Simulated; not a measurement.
# HfS2 (model structure) sheet: optical absorption

A sheet has no bulk dielectric constant, so the results for HfS2 (model structure) are given per area. The cell was made here by substitution or stacking, whether or not such a phase is known.

Main program and level: unnamed code; DFT, PBE, plane-wave PAW, default files, scalar-relativistic, independent-particle optical response without local fields.

### Step 1. The starting structure

The cell holds 3 atoms: 1 Hf and 2 S. Its edges and angles: a = 3.549 Å, b = 3.549 Å, c = 29.615 Å, α = 90.0°, β = 90.0°, γ = 60.0°. All Ti replaced by Hf in a single layer of TiS2. Vacuum lies along c. The height across the vacuum is the one that the program set for its solve, not the one typed.

As a file:

```cif
data_structure
_symmetry_space_group_name_H-M 'P 1'
_symmetry_Int_Tables_number 1
_cell_length_a 3.5495
_cell_length_b 3.5495
_cell_length_c 29.6148
_cell_angle_alpha 90.000
_cell_angle_beta 90.000
_cell_angle_gamma 59.997
_cell_volume 323.11
loop_
_atom_site_label
_atom_site_type_symbol
_atom_site_fract_x
_atom_site_fract_y
_atom_site_fract_z
_atom_site_occupancy
Hf1 Hf 0.00000 0.00000 0.31755 1
S2 S 0.33278 0.33279 0.36658 1
S3 S 0.66604 0.66604 0.26841 1
```

### Step 2. Relaxation

The structure was built or cut out here, so it is relaxed before any spectrum is computed.

This step: DFT, PBE, plane-wave PAW, default files, scalar-relativistic, relaxation.

Input file input.yaml:

```yaml
crystal:
  lattice:
    - [3.54945476, 0.0, 0.0]
    - [1.77486281, 3.07383979, 0.0]
    - [0.0, 0.0, 18.80506101]
  atoms:
    - { symbol: Hf, position: [0.0, 0.0, 0.50008804] }
    - { symbol: S, position: [0.33278501, 0.33278501, 0.57730387] }
    - { symbol: S, position: [0.66604039, 0.66604039, 0.42269613] }
  periodic: [true, true, false]
kpoints:
  mp_grid: { grid: [7, 7, 1] }
scf:
  occupations: { method: fermi_dirac, width: 0.05 }
hamiltonian:
  xc: pbe
  pseudopotentials: { kind: paw }
output:
  forces: true
  stress: true
relax:
  f_tol: 0.02
  max_steps: 50
  cell: {}
```

Run with:

```sh
$ dft run input.yaml --threads 4 --pin off --max-ram 8192MiB --backend cpu --events-out ev --progress --plain --runs-dir out
```

Numbers of over 12 decimals in the logs are rounded to 6 here.

Log:

```text
Warning: crystal.periodic: the lattice vector that does not repeat stood 0.000° off the slab's normal, 18.805 Å along it as the deck builds it. The run solves the slab on a vector along the normal, 29.615 Å long, with every atom where it was (on the deck's vector they left 15.90 Å outside them, and the widest stretch free of ions among them is 1.46 Å). A fractional position that the run reports is one of the run's ce [...]
crystal.periodic: the lattice vector that does not repeat stood 0.000° off the slab's normal, 18.805 Å along it as the deck builds it. The run solves the slab on a vector along the normal, 29.615 Å long, with every atom where it was (on the deck's vector they left 15.90 Å outside them, and the widest stretch free of ions among them is 1.46 Å). A fractional position that the run reports is one of the run's cell, which [...]
Engine: dft, x86_64-unknown-linux-gnu
Pseudopotentials: kind: paw
Pseudopotential: Hf, paw, valence charge 26, recommended cutoff 420 eV (normal), Hf.paw
Pseudopotential: S, paw, valence charge 6, recommended cutoff 420 eV (normal), S.paw
Functional definition: PBE
  parameter kappa = 0.804
  parameter beta = 0.066725
  exchange = pbe_x(kappa = kappa, mu = beta*pi^2/3)
  correlation = pbe_c(beta = beta)
Crystal: 3 atoms, lattice volume = 323.111 Å³
Basis set: ecut = 420 eV, 6273 PW (Γ), exchange–correlation on 48×48×400 points (8 copies of the dense FFT grid, shifted against one another)
Bands: 23, of which v1, the nominal top of the filled ones, is band 19 counted from 1 (18 counted from 0)
Symmetry: 2 space group operations
Space group: Cm (ITA 8), of the structure as read, at distance tolerance 6.9e-5 Å
k-points: 16 of 49 (time reversal used)
Non-local potential: Hf, projectors of the file, l = 0: 3, l = 1: 2, l = 2: 2, l = 3: 3
Non-local potential: S, projectors of the file, l = 0: 2, l = 1: 2, l = 2: 2
PAW form: soft (Blöchl's): semilocal exchange-correlation on the pseudo side does not see the compensation charge
PAW one-centre angular grid: Hf, 590 points (default); XC on 64 Gauss nodes
PAW one-centre angular grid: S, 110 points (default); XC on 64 Gauss nodes
Initial density: superposition of atomic densities (neutral atoms: chi_scale 0, normalization atom), corrected by the library's trained network
Initial wavefunctions: pseudopotential atomic-orbital guess
Functional: x = pbe(κ = 0.804, μ = 0.219515), c = pbe(β = 0.066725)
SCF iter   1: F=—  HF=-17530.123924 eV  |F-HF|=—  |Δ(HF+E_count)|=         —  Δρ=6.92e-4  dr2=3.11e-3  ethr=1.77e-3  ⟨swp⟩=13.6  Hψ=2833  notcnv=0
preconditioner: auto → Resta (q_TF=auto, 1.910 Å⁻¹)  ε∞=1.9  [insulator: Δε(μ)=1.081 eV  Ē_g=11.773 eV  σ=0.050 eV  W_gap=1.00  n_scr=18 (ndim 8)  ℏωp=11.3 eV  f_vac=0.782  D(μ)=0.00/eV (n_scr^D=0)  ε∞_Penn≈1.9  vacuum switching on, ρ_ref=1.0e-2 e/Å³]
SCF iter   2: F=—  HF=-17530.123984 eV  |F-HF|=—  |Δ(HF+E_count)|=   6.02e-5  Δρ=4.45e-4  dr2=7.60e-4  ethr=8.19e-6  ⟨swp⟩=4.0  Hψ=1277  notcnv=0
SCF iter   3: F=—  HF=-17530.124167 eV  |F-HF|=—  |Δ(HF+E_count)|=   1.82e-4  Δρ=2.05e-4  dr2=1.30e-4  ethr=2.00e-6  ⟨swp⟩=2.8  Hψ=616  notcnv=0
SCF iter   4: F=—  HF=-17530.124391 eV  |F-HF|=—  |Δ(HF+E_count)|=   2.24e-4  Δρ=9.76e-5  dr2=4.36e-5  ethr=3.41e-7  ⟨swp⟩=3.2  Hψ=756  notcnv=0
SCF iter   5: F=—  HF=-17530.124426 eV  |F-HF|=—  |Δ(HF+E_count)|=   3.51e-5  Δρ=3.48e-5  dr2=1.86e-5  ethr=1.15e-7  ⟨swp⟩=3.9  Hψ=831  notcnv=0
SCF iter   6: F=—  HF=-17530.124434 eV  |F-HF|=—  |Δ(HF+E_count)|=   8.52e-6  Δρ=1.47e-5  dr2=9.48e-7  ethr=4.89e-8  ⟨swp⟩=2.5  Hψ=483  notcnv=0
SCF iter   7: F=-17530.124435 eV  HF=-17530.124435 eV  |F-HF|=7.76e-8  |Δ(HF+E_count)|=   6.99e-7  Δρ=6.08e-6  dr2=8.98e-8  ethr=2.63e-10  ⟨swp⟩=5.8  Hψ=2423  notcnv=0
SCF 1 converged in 7 iterations: F = -17530.124435 eV  dr2 = 8.98e-8
  greatest PAW one-centre occupation: 0.999 electrons in one spin orbital (limit 2), on the Hf atom at site 0 (counted from 0), in its partial waves of l = 0
relax step   1: F+E_penalty+E_count = -17530.12443526 eV  Δ(F+E_penalty+E_count) = +0.000e0 eV  max|allowed force component| = 5.073e-1 eV/Å  Δτ_max = 0.0000 Å  P = +4.195 N/m  Ω = 323.111 Å³  fix = [c, alpha, beta]  reactions: c +0.000 N/m; alpha +0.000, beta +0.000 N/m/rad  (7 SCF iters, dr2 threshold 1.00e-7 eV, accepted)
Crystal: 3 atoms, lattice volume = 341.360 Å³
Basis set: ecut = 420 eV, 6543 PW (Γ), exchange–correlation on 48×48×400 points (8 copies of the dense FFT grid, shifted against one another)
Initial density: handed on by an earlier stage of this run
Initial wavefunctions: those handed on with the density
iter 1 solved again at ethr=1.73e-4 eV; its pass at ethr=3.10e-3 eV (dr2=6.57e-2 eV) is discarded
SCF iter   1: F=—  HF=-17530.211791 eV  |F-HF|=—  |Δ(HF+E_count)|=         —  Δρ=2.05e-3  dr2=6.78e-2  ethr=1.73e-4  ⟨swp⟩=2.4  Hψ=2871  notcnv=0
preconditioner: auto → none  [insulator: Δε(μ)=1.323 eV  Ē_g=11.657 eV  σ=0.050 eV  W_gap=1.00  n_scr=16 (ndim 8)  ℏωp=11.0 eV  f_vac=0.782  D(μ)=0.00/eV (n_scr^D=0)  ε∞_Penn≈1.9]
SCF iter   2: F=—  HF=-17530.214860 eV  |F-HF|=—  |Δ(HF+E_count)|=   3.07e-3  Δρ=2.44e-3  dr2=8.68e-2  ethr=1.73e-4  ⟨swp⟩=4.5  Hψ=844  notcnv=0
SCF iter   3: F=—  HF=-17530.196919 eV  |F-HF|=—  |Δ(HF+E_count)|=   1.79e-2  Δρ=4.05e-4  dr2=8.70e-4  ethr=1.73e-4  ⟨swp⟩=3.1  Hψ=661  notcnv=0
SCF iter   4: F=—  HF=-17530.197523 eV  |F-HF|=—  |Δ(HF+E_count)|=   6.04e-4  Δρ=3.94e-4  dr2=4.90e-3  ethr=2.29e-6  ⟨swp⟩=3.6  Hψ=910  notcnv=0
SCF iter   5: F=—  HF=-17530.196987 eV  |F-HF|=—  |Δ(HF+E_count)|=   5.35e-4  Δρ=1.39e-4  dr2=1.55e-4  ethr=2.29e-6  ⟨swp⟩=3.6  Hψ=631  notcnv=0
SCF iter   6: F=—  HF=-17530.196959 eV  |F-HF|=—  |Δ(HF+E_count)|=   2.80e-5  Δρ=3.61e-5  dr2=4.09e-6  ethr=4.09e-7  ⟨swp⟩=3.7  Hψ=765  notcnv=0
SCF iter   7: F=—  HF=-17530.196960 eV  |F-HF|=—  |Δ(HF+E_count)|=   2.19e-7  Δρ=1.93e-5  dr2=6.50e-7  ethr=1.08e-8  ⟨swp⟩=3.0  Hψ=867  notcnv=0
SCF iter   8: F=-17530.196959 eV  HF=-17530.196959 eV  |F-HF|=6.78e-8  |Δ(HF+E_count)|=   1.72e-7  Δρ=6.44e-6  dr2=8.58e-8  ethr=7.89e-10  ⟨swp⟩=6.6  Hψ=1900  notcnv=0
SCF 2 converged in 8 iterations: F = -17530.196959 eV  dr2 = 8.58e-8
relax step   2: F+E_penalty+E_count = -17530.19695932 eV  Δ(F+E_penalty+E_count) = -7.252e-2 eV  max|allowed force component| = 2.185e-1 eV/Å  Δτ_max = 0.0132 Å  P = -0.352 N/m  Ω = 341.360 Å³  energy of the carried Pulay correction = -5.472e-4 eV  fix = [c, alpha, beta]  reactions: c -0.000 N/m; alpha +0.000, beta +0.000 N/m/rad  (8 SCF iters, dr2 threshold 3.00e-7 eV, accepted)
Crystal: 3 atoms, lattice volume = 345.082 Å³
Basis set: ecut = 420 eV, 6687 PW (Γ), exchange–correlation on 48×48×400 points (8 copies of the dense FFT grid, shifted against one another)
iter 1 solved again at ethr=1.47e-5 eV; its pass at ethr=3.10e-3 eV (dr2=5.58e-3 eV) is discarded
SCF iter   1: F=—  HF=-17530.199901 eV  |F-HF|=—  |Δ(HF+E_count)|=         —  Δρ=8.38e-4  dr2=6.02e-3  ethr=1.47e-5  ⟨swp⟩=3.1  Hψ=2797  notcnv=0
preconditioner: auto → none  [insulator: Δε(μ)=1.395 eV  Ē_g=11.672 eV  σ=0.050 eV  W_gap=1.00  n_scr=16 (ndim 8)  ℏωp=10.9 eV  f_vac=0.784  D(μ)=0.00/eV (n_scr^D=0)  ε∞_Penn≈1.9]
SCF iter   2: F=—  HF=-17530.199699 eV  |F-HF|=—  |Δ(HF+E_count)|=   2.02e-4  Δρ=6.52e-4  dr2=5.52e-3  ethr=1.47e-5  ⟨swp⟩=3.2  Hψ=782  notcnv=0
SCF iter   3: F=—  HF=-17530.198523 eV  |F-HF|=—  |Δ(HF+E_count)|=   1.18e-3  Δρ=2.54e-4  dr2=2.33e-4  ethr=1.45e-5  ⟨swp⟩=2.4  Hψ=515  notcnv=0
SCF iter   4: F=—  HF=-17530.198624 eV  |F-HF|=—  |Δ(HF+E_count)|=   1.01e-4  Δρ=1.37e-4  dr2=5.27e-4  ethr=6.13e-7  ⟨swp⟩=3.4  Hψ=784  notcnv=0
SCF iter   5: F=—  HF=-17530.198561 eV  |F-HF|=—  |Δ(HF+E_count)|=   6.29e-5  Δρ=5.00e-5  dr2=9.65e-6  ethr=6.13e-7  ⟨swp⟩=2.6  Hψ=484  notcnv=0
SCF iter   6: F=—  HF=-17530.198562 eV  |F-HF|=—  |Δ(HF+E_count)|=   1.40e-6  Δρ=2.46e-5  dr2=2.20e-6  ethr=2.54e-8  ⟨swp⟩=3.1  Hψ=868  notcnv=0
SCF iter   7: F=—  HF=-17530.198560 eV  |F-HF|=—  |Δ(HF+E_count)|=   2.34e-6  Δρ=7.80e-6  dr2=2.58e-7  ethr=7.89e-10  ⟨swp⟩=5.4  Hψ=2339  notcnv=0
SCF iter   8: F=-17530.198559 eV  HF=-17530.198559 eV  |F-HF|=2.77e-9  |Δ(HF+E_count)|=   2.14e-7  Δρ=1.20e-6  dr2=4.17e-9  ethr=6.78e-10  ⟨swp⟩=5.3  Hψ=1593  notcnv=0
SCF 3 converged in 8 iterations: F = -17530.198559 eV  dr2 = 4.17e-9
relax step   3: F+E_penalty+E_count = -17530.19855945 eV  Δ(F+E_penalty+E_count) = -1.600e-3 eV  max|allowed force component| = 1.222e-1 eV/Å  Δτ_max = 0.0382 Å  P = -0.097 N/m  Ω = 345.082 Å³  energy of the carried Pulay correction = -6.551e-4 eV  fix = [c, alpha, beta]  reactions: c -0.000 N/m; alpha +0.000, beta +0.000 N/m/rad  (8 SCF iters, dr2 threshold 3.00e-7 eV, accepted)
[...]
relax step   4: F+E_penalty+E_count = -17530.20104657 eV  Δ(F+E_penalty+E_count) = -2.487e-3 eV  max|allowed force component| = 7.858e-3 eV/Å  Δτ_max = 0.0164 Å  P = +0.002 N/m  Ω = 342.403 Å³  energy of the carried Pulay correction = -5.775e-4 eV  fix = [c, alpha, beta]  reactions: c +0.000 N/m; alpha -0.000, beta -0.000 N/m/rad  (7 SCF iters, dr2 threshold 3.00e-7 eV, accepted)
Basis set: ecut = 420 eV, 6591 PW (Γ), exchange–correlation on 50×50×400 points (8 copies of the dense FFT grid, shifted against one another)
Initial wavefunctions: pseudopotential atomic-orbital guess (no wavefunctions were taken with the density)
iter 1 solved again at ethr=7.82e-8 eV; its pass at ethr=3.10e-3 eV (dr2=2.97e-5 eV) is discarded
SCF iter   1: F=—  HF=-17530.201676 eV  |F-HF|=—  |Δ(HF+E_count)|=         —  Δρ=2.67e-5  dr2=3.27e-7  ethr=7.82e-8  ⟨swp⟩=6.4  Hψ=4682  notcnv=0
preconditioner: auto → none  [insulator: Δε(μ)=1.346 eV  Ē_g=11.672 eV  σ=0.050 eV  W_gap=1.00  n_scr=16 (ndim 8)  ℏωp=11.0 eV  f_vac=0.782  D(μ)=0.00/eV (n_scr^D=0)  ε∞_Penn≈1.9]
SCF iter   2: F=—  HF=-17530.201653 eV  |F-HF|=—  |Δ(HF+E_count)|=   2.37e-5  Δρ=1.61e-5  dr2=4.25e-7  ethr=8.60e-10  ⟨swp⟩=3.6  Hψ=1011  notcnv=0
SCF iter   3: F=—  HF=-17530.201654 eV  |F-HF|=—  |Δ(HF+E_count)|=   1.29e-6  Δρ=8.79e-6  dr2=1.50e-7  ethr=8.60e-10  ⟨swp⟩=2.4  Hψ=711  notcnv=0
SCF iter   4: F=—  HF=-17530.201655 eV  |F-HF|=—  |Δ(HF+E_count)|=   8.26e-7  Δρ=4.81e-6  dr2=5.60e-8  ethr=3.95e-10  ⟨swp⟩=3.2  Hψ=704  notcnv=0
SCF iter   5: F=—  HF=-17530.201655 eV  |F-HF|=—  |Δ(HF+E_count)|=   4.01e-7  Δρ=2.49e-6  dr2=4.79e-8  ethr=1.47e-10  ⟨swp⟩=3.1  Hψ=651  notcnv=0
SCF iter   6: F=—  HF=-17530.201655 eV  |F-HF|=—  |Δ(HF+E_count)|=   1.09e-7  Δρ=1.28e-6  dr2=9.94e-10  ethr=1.26e-10  ⟨swp⟩=2.6  Hψ=509  notcnv=0
SCF iter   7: F=—  HF=-17530.201655 eV  |F-HF|=—  |Δ(HF+E_count)|=   7.30e-8  Δρ=4.55e-7  dr2=1.41e-10  ethr=2.62e-12  ⟨swp⟩=3.5  Hψ=906  notcnv=0
SCF iter   8: F=-17530.201655 eV  HF=-17530.201655 eV  |F-HF|=1.64e-9  |Δ(HF+E_count)|=   1.75e-8  Δρ=9.26e-8  dr2=1.42e-11  ethr=1.00e-12  ⟨swp⟩=8.0  Hψ=2849  notcnv=0
SCF 5 converged in 8 iterations: F = -17530.201655 eV  dr2 = 1.42e-11
relax step   5: F+E_penalty+E_count = -17530.20165546 eV  Δ(F+E_penalty+E_count) = -6.089e-4 eV  max|allowed force component| = 7.491e-3 eV/Å  Δτ_max = 0.0000 Å  P = +0.004 N/m  Ω = 342.403 Å³  fix = [c, alpha, beta]  reactions: c +0.000 N/m; alpha -0.000, beta -0.000 N/m/rad  stress off target by 4.12e-3 N/m on what of the cell is left free  SCF on the basis re-selected at this cell (its energy is not comparable with the rows above)  (8 SCF iters)
basis re-selected at this cell: Δ(F+E_penalty+E_count) = -6.089e-4 eV, ΔP = +0.002 N/m vs the last step (what re-selecting the basis moved, of the pressure what is left beyond the Pulay correction that the steps carried, after the strain that the cell walked since its last selection, with what the two solves' SCF thresholds leave and, on support functions, any second-order correction that the steps lacked; it is no measure of the basis error at this ecutwfc). The dense FFT grid was sized anew with the basis: this SCF ran on 25×25×200 points, the steps before it on 24×24×200, so part of this shift can come from that change (see relax.cell in the input reference). [rest of the remark cut]
SCF converged after 8 iterations
Free energy (F): -17530.201655 eV
Harris-Foulkes:  -17530.201655 eV  (|F-HF|=1.64e-9)
Internal energy: -17530.201655 eV  (E = F + TS)
E sigma→0 (E₀):  -17530.201655 eV
Entropy (-TS):   -0.000000 eV (-0.000 meV/atom)
Fermi energy:    -5.763268 eV
--- Per-component energies (eV) ---
  E_band       = -791.607955
  E_kinetic    = 633.015953
  E_local      = -77680.273893  (includes V_loc(G=0)·N_el)
  E_nonlocal   = -1187.015543
  E_hartree    = 38233.534581
  E_xc         = -493.553847
  E_vxc        = -440.028389  (∫ρ·V_xc dr)
  E_paw        = -8127.188529  (= ΣΔE_a)
  E_vpaw       = 1415.625165  (= ΣTr[D̂ρ^β])
  E_aug_tail   = 0.000002  (compensation charges beyond the density's cutoff)
  E_ewald      = 31091.279621
  E_smearing   = -0.000000  (= −TS)
  E_closure    = 0.000000  (closes the sum)
  Σ components = -17530.201655   (vs F -17530.201655, Δ=0.00e0)
--- Forces (eV/Å), atoms counted from 1 ---
  atom   1  Hf    -0.00158656    -0.00091596    -0.00021745
  atom   2  S      0.00082525     0.00047644     0.00749119
  atom   3  S      0.00076138     0.00043956    -0.00727354
  max |Σ_I F_I| component: 2.02e-7 eV/Å
--- 2D stress c σ (N/m, compression-positive) ---
        0.004095       0.000045       0.000000
        0.000045       0.004043      -0.000000
        0.000000      -0.000000       0.000000
  P = ½ c Tr σ = 0.0041 N/m
--- Relaxed structure (4 steps of the walk, 4 accepted, 1 SCFs on fresh bases) ---
  F+E_penalty+E_count = -17530.20165546 eV   max|allowed force component| = 7.491e-3 eV/Å   (the final SCF, on the basis selected at the relaxed cell)
  cell:  # Å, volume = 342.4028 Å³
    - [3.653834, -8.07359478482496e-5, 0]
    - [1.826986, 3.164273, 0]
    - [0, 0, 29.614816]
  atoms:
    - { symbol: Hf, position: [-0.000334013, -0.000334013, 0.317513] }
    - { symbol: S, position: [0.332912, 0.332912, 0.366288] }
    - { symbol: S, position: [0.666247, 0.666247, 0.268738] }
```

Wall time 5.9 s (4 threads of AMD EPYC 9R45, shared host); peak memory 0.67 GiB.

With the open boundary the program solves in a cell lengthened to 29.6 Å along the normal; volumes below are of that cell.

Relaxation path:

| step | energy less that of the first step (eV) | largest force component (eV/Å) | volume (Å³) |
| --- | --- | --- | --- |
| 1 | 0.0000 | 0.5073 | 323.11 |
| 2 | -0.0725 | 0.2185 | 341.36 |
| 3 | -0.0741 | 0.1222 | 345.08 |
| 4 | -0.0766 | 0.0079 | 342.40 |
| 5* | -0.0772 | 0.0075 | 342.40 |

Relaxation steps marked * repeat the geometry before them on a plane-wave basis chosen anew for their cell, so energy and pressure can jump there.

The run keeps the 2 symmetry operations that it works with, so distortions that break them were not tested.

| cell as run | before | after | change |
| --- | --- | --- | --- |
| a (Å) | 3.549 | 3.654 | +2.9 % |
| b (Å) | 3.549 | 3.654 | +2.9 % |

Final coordinates:

```xyz
3
Lattice="3.6538 -0.0001 0.0000 1.8270 3.1643 0.0000 0.0000 0.0000 29.6148" Properties=species:S:1:pos:R:3
Hf   -0.0018   -0.0011    9.4031
S     1.8246    1.0534   10.8475
S     3.6516    2.1081    7.9586
```

The relaxation ends with a largest force component of 0.0075 eV/Å.

[end of part 1 of 2]

[Logs are printed without paths, hosts, clocks, repeated set-up lines and the standing remarks that a program may print on its own settings, such as how far it seeks lower states.]

[Hosts, paths, dates, database ids (printed as entryN), source tags and the programs' standing remarks are cut or masked in the printed files.]
